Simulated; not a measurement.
The system is BaS (Fm-3m), space group Fm-3m.

```
Ba S
1.0
     0.00000    3.16682    3.16682
     3.16682    0.00000    3.16682
     3.16682    3.16682    0.00000
Ba S
1 1
Direct
  0.00000 0.00000 0.00000
  0.50000 0.50000 0.50000
```

Computed with an electronic-structure code: DFT LDA, scalar-relativistic, plane waves, PAW; PAW set soft_1. Run with cutoff 420 eV, 8×8×8 k-mesh, 4×4×4 q-mesh, fixed occupations, volume 1.03 of the rest volume, PAW set soft 1. Spin-orbit coupling is left out, which can matter for the heavy elements here. The PAW files were made for PBE and serve the other functionals too.

Q: Give the Born charge (rows field, columns displacement) at this level of theory.

Neutrality makes the Born charges add up to zero. The most electronegative element, S, alone carries negative charge. Mean Born charge (rows field, columns displacement): Ba1 2.61, S2 -2.61 e.

Born charge (rows field, columns displacement) (e), principal values of the symmetric part by kind of site:

| atom | atoms with these values | low | middle | high | mean |
| --- | --- | --- | --- | --- | --- |
| Ba1 | 1 | 2.61 | 2.61 | 2.61 | 2.61 |
| S2 | 1 | -2.61 | -2.61 | -2.61 | -2.61 |

In full for S2:

```
-2.61  0.00  0.00
 0.00 -2.61  0.00
 0.00  0.00 -2.61
```

Cost of the run (DFPT phonons, LDA, BaS, 2 atoms, k-mesh 8×8×8, cutoff 420 eV, q-mesh 4×4×4): 60 s of wall time on 4 threads of AMD EPYC 9R14 (Zen 4), shared host.

[Logs are printed without paths, hosts, clocks, repeated set-up lines and the standing remarks that a program may print on its own settings, such as how far it seeks lower states.]

[Hosts, paths, dates, database ids (printed as entryN), source tags and the programs' standing remarks are cut or masked in the printed files.]
